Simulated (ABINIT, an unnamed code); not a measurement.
# InF3 (R-3c): Bethe-Salpeter spectra with ABINIT, part 2 of 2

Wanted: excitons and ε₂ of InF3 (R-3c), with cost.

ABINIT 10.8.3 and the unnamed code; LDA and many-body steps on it, plane waves. Known limits of the many-body steps: not at the basis limit; no spin-orbit coupling; bindings not settled in the k mesh.

So far. Step 8 (Dielectric constant by perturbation theory): The field response gives a mean ε∞ of 2.47, which the model screening below takes as its input. Step 10 (Empty states on the mesh, 4×4×4 mesh, 62 bands): On this mesh the gap is 4.082 eV.

## Step 12: Empty states on the mesh, 6×6×6 mesh, 62 bands

This step: DFT, LDA, plane waves, norm-conserving pseudopotentials.

File run.abi:

```
acell 3*1.0 Angstrom
rprim 
  2.602141182914 1.502346912402 4.907506134507
  -2.602141182914 1.502346912402 4.907506134507
  0.000000000000 -3.004693824873 4.907506134486
ntypat 2
znucl 49 9
natom 8
typat 1 1 2 2 2 2 2 2
xred 
  0.500000000000 0.500000000000 0.500000000000
  -0.000000000000 0.000000000000 0.000000000000
  0.395709220000 0.750000000000 0.104290780000
  0.750000000000 0.104290780000 0.395709220000
  0.895709220000 0.604290780000 0.250000000000
  0.250000000000 0.895709220000 0.604290780000
  0.604290780000 0.250000000000 0.895709220000
  0.104290780000 0.395709220000 0.750000000000
pp_dirpath "pseudos"
pseudos "In.upf, F.upf"
ecut 36
ngkpt 6 6 6
nshiftk 1
shiftk 0.11 0.21 0.31
kptopt 3
chksymbreak 0
iscf -2
irdden 1
istwfk *1
nband 62
nbdbuf 4
tolwfr 1e-09
nstep 60
prtvol 0
indata_prefix "in"
outdata_prefix "out"
tmpdata_prefix "tmp"
```

Run with:

```console
$ OMP_NUM_THREADS=1 mpirun -n 8 abinit run.abi > log
```

This step gave:

```
gap                                                           : 4.043 eV
k of the valence top                                          : -0.4817, 0.035, -0.4483
k of the conduction bottom                                    : 0.0183, 0.035, 0.0517
least direct gap                                              : 4.071 eV
k points computed                                             : 216
lowest point of the top converged band, above the valence top : 16.82 eV
```

On this mesh the gap is 4.043 eV.

## Step 13: Denser, shifted k mesh (6×6×6)

This step: Bethe-Salpeter equation on LDA with a scissors shift, plane waves, norm-conserving pseudopotentials.

Edit run.abi of step 12 so:

```diff
@@ -26,10 +26,23 @@
 chksymbreak 0
-iscf -2
+istwfk *1
+occopt 1
+irdwfk 1
+optdriver 99
+bs_calctype 1
+mbpt_sciss 4.127 eV
+bs_loband 27
+nband 44
+bs_exchange_term 1
+bs_coulomb_term 21
+bs_coupling 0
+bs_algorithm 2
+bs_freq_mesh 0 14 0.1 eV
+zcut 0.15 eV
+ecuteps 3
+ecutwfn 18
+inclvkb 2
+mdf_epsinf 2.47
 irdden 1
-istwfk *1
-nband 62
-nbdbuf 4
-tolwfr 1e-09
-nstep 60
-prtvol 0
+bs_haydock_niter 300
+bs_haydock_tol -0.02 0
 indata_prefix "in"
```

Numbers from this step:

```
direct gap of the transition levels : 8.198 eV
transitions in the window           : 6912
Coulomb term of one mesh cell       : 0.5679 eV
```

## Step 14: First band above the last

Edit run.abi of step 13 so:

```diff
@@ -21,6 +21,6 @@
 ecut 36
-ngkpt 6 6 6
+ngkpt 4 4 4
 nshiftk 1
-shiftk 0.11 0.21 0.31
-kptopt 3
+shiftk 0 0 0
+kptopt 1
 chksymbreak 0
@@ -32,9 +32,9 @@
 mbpt_sciss 4.127 eV
-bs_loband 27
+bs_loband 45
 nband 44
 bs_exchange_term 1
-bs_coulomb_term 21
+bs_coulomb_term 11
 bs_coupling 0
-bs_algorithm 2
-bs_freq_mesh 0 14 0.1 eV
+bs_algorithm 1
+bs_freq_mesh 0 11 0.1 eV
 zcut 0.15 eV
@@ -43,6 +43,3 @@
 inclvkb 2
-mdf_epsinf 2.47
-irdden 1
-bs_haydock_niter 300
-bs_haydock_tol -0.02 0
+irdscr 1
 indata_prefix "in"
```

The run stopped with an error.

The program's words: Wrong number of transitions: my_hsize= 0

The fault put into this input: a window without a filled band.

## Step 15: The runs together

| run | mesh | transitions | broadening (eV) | direct gap (eV) | lowest state (eV) | binding (eV) | mesh cell's term (eV) | tallest peak (eV) | height |
| --- | --- | --- | --- | --- | --- | --- | --- | --- | --- |
| excitons | 4×4×4 | 2304 | 0.15 | 8.169 | 7.115 | 1.054 | 0.899 | 9.60 | 2.04 |
| triplet (no exchange term) | 4×4×4 | 2176 | 0.15 | 8.169 | 7.053 | 1.116 | 0.899 | - | - |
| beyond Tamm-Dancoff | 4×4×4 | 1152 | 0.15 | 8.169 | 7.140 | 1.029 | 0.899 | 7.90 | 1.54 |
| model screening | 4×4×4 | 2304 | 0.15 | 8.169 | - | - | 0.852 | 9.70 | 1.98 |
| shifted k mesh (4×4×4) | 4×4×4 | 2304 | 0.15 | 8.234 | - | - | 0.852 | 9.90 | 2.22 |
| denser, shifted k mesh (6×6×6) | 6×6×6 | 6912 | 0.15 | 8.198 | - | - | 0.568 | 7.40 | 2.30 |

## Step 16: Results

* excitons: lowest state 7.115 eV (not settled in the k mesh)
* triplet (no exchange term): lowest state 7.053 eV (not settled in the k mesh)
* beyond Tamm-Dancoff: lowest state 7.140 eV (not settled in the k mesh)
* model screening: tallest peak 9.7 eV
* shifted k mesh (4×4×4): tallest peak 9.9 eV
* denser, shifted k mesh (6×6×6): tallest peak 7.4 eV

**Reading.** On the 4×4×4 mesh the lowest exciton lies at 7.115 eV, 1.054 eV below the direct gap; one cell of the mesh carries a screened Coulomb term of 0.90 eV by a cubic estimate, rough for this lattice, so this binding is not shown settled. That state is dark or weak; the first strong one lies at 7.223 eV. Bindings below are those of the lowest state. Triplet (no exchange term), against «excitons (4×4×4)»: the lowest state moves by −0.062 eV (keys changed: bs_loband, bs_exchange_term and bs_freq_mesh). Triplets are dark. Beyond Tamm-Dancoff, against «excitons (4×4×4)»: the lowest state moves by +0.025 eV (keys changed: bs_loband, bs_coupling and bs_freq_mesh). Model screening, against «excitons (4×4×4)»: the tallest peak goes from 9.60 eV to 9.70 eV (keys changed: bs_coulomb_term, bs_algorithm, irdscr, mdf_epsinf, irdden, bs_haydock_niter and bs_haydock_tol). Shifted k mesh (4×4×4), against «model screening (4×4×4)»: the tallest peak goes from 9.70 eV to 9.90 eV (keys changed: shiftk and kptopt). Denser, shifted k mesh (6×6×6), against «shifted k mesh (4×4×4)»: the tallest peak goes from 9.90 eV to 7.40 eV (keys changed: ngkpt, bs_loband and the band window). For «beyond Tamm-Dancoff» the program prints the energy to 0.01 eV alone, so further digits and smaller shifts mean nothing. A rigid shift treats all transitions alike. In the G0W0 table the openings from the upper filled bands to the empty bands at the same k run from +4.14 to +5.31 eV (median +4.75), where the shift is +4.13 eV, so peaks stand off by such differences. Lines within a few meV of each other can be one level split by numerical noise, or distinct levels. Screening is static and electronic alone, and only transitions inside the band window count. The many-body steps are scalar-relativistic: spin-orbit coupling is not in them.

[Paths, hosts, dates, memory and timing lines, banners, echoed tables and standing remarks are left out of the program output.]

[Logs are printed without paths, hosts, clocks, repeated set-up lines and the standing remarks that a program may print on its own settings, such as how far it seeks lower states.]

[Runs of the session that timed out or met a known fault of the program may be left out.]

[Hosts, paths, dates, database ids (printed as entryN), source tags and the programs' standing remarks are cut or masked in the printed files.]

[G0W0 gaps are taken among the corrected bands and points alone; a level outside them can change the order at an edge.]

[Where the unnamed code stands beside ABINIT at settings called matched, ABINIT's density can come from a denser mesh and the files from another edition; pairs whose starting gaps differed by over 0.03 eV were left out, so agreement reads better than it is.]
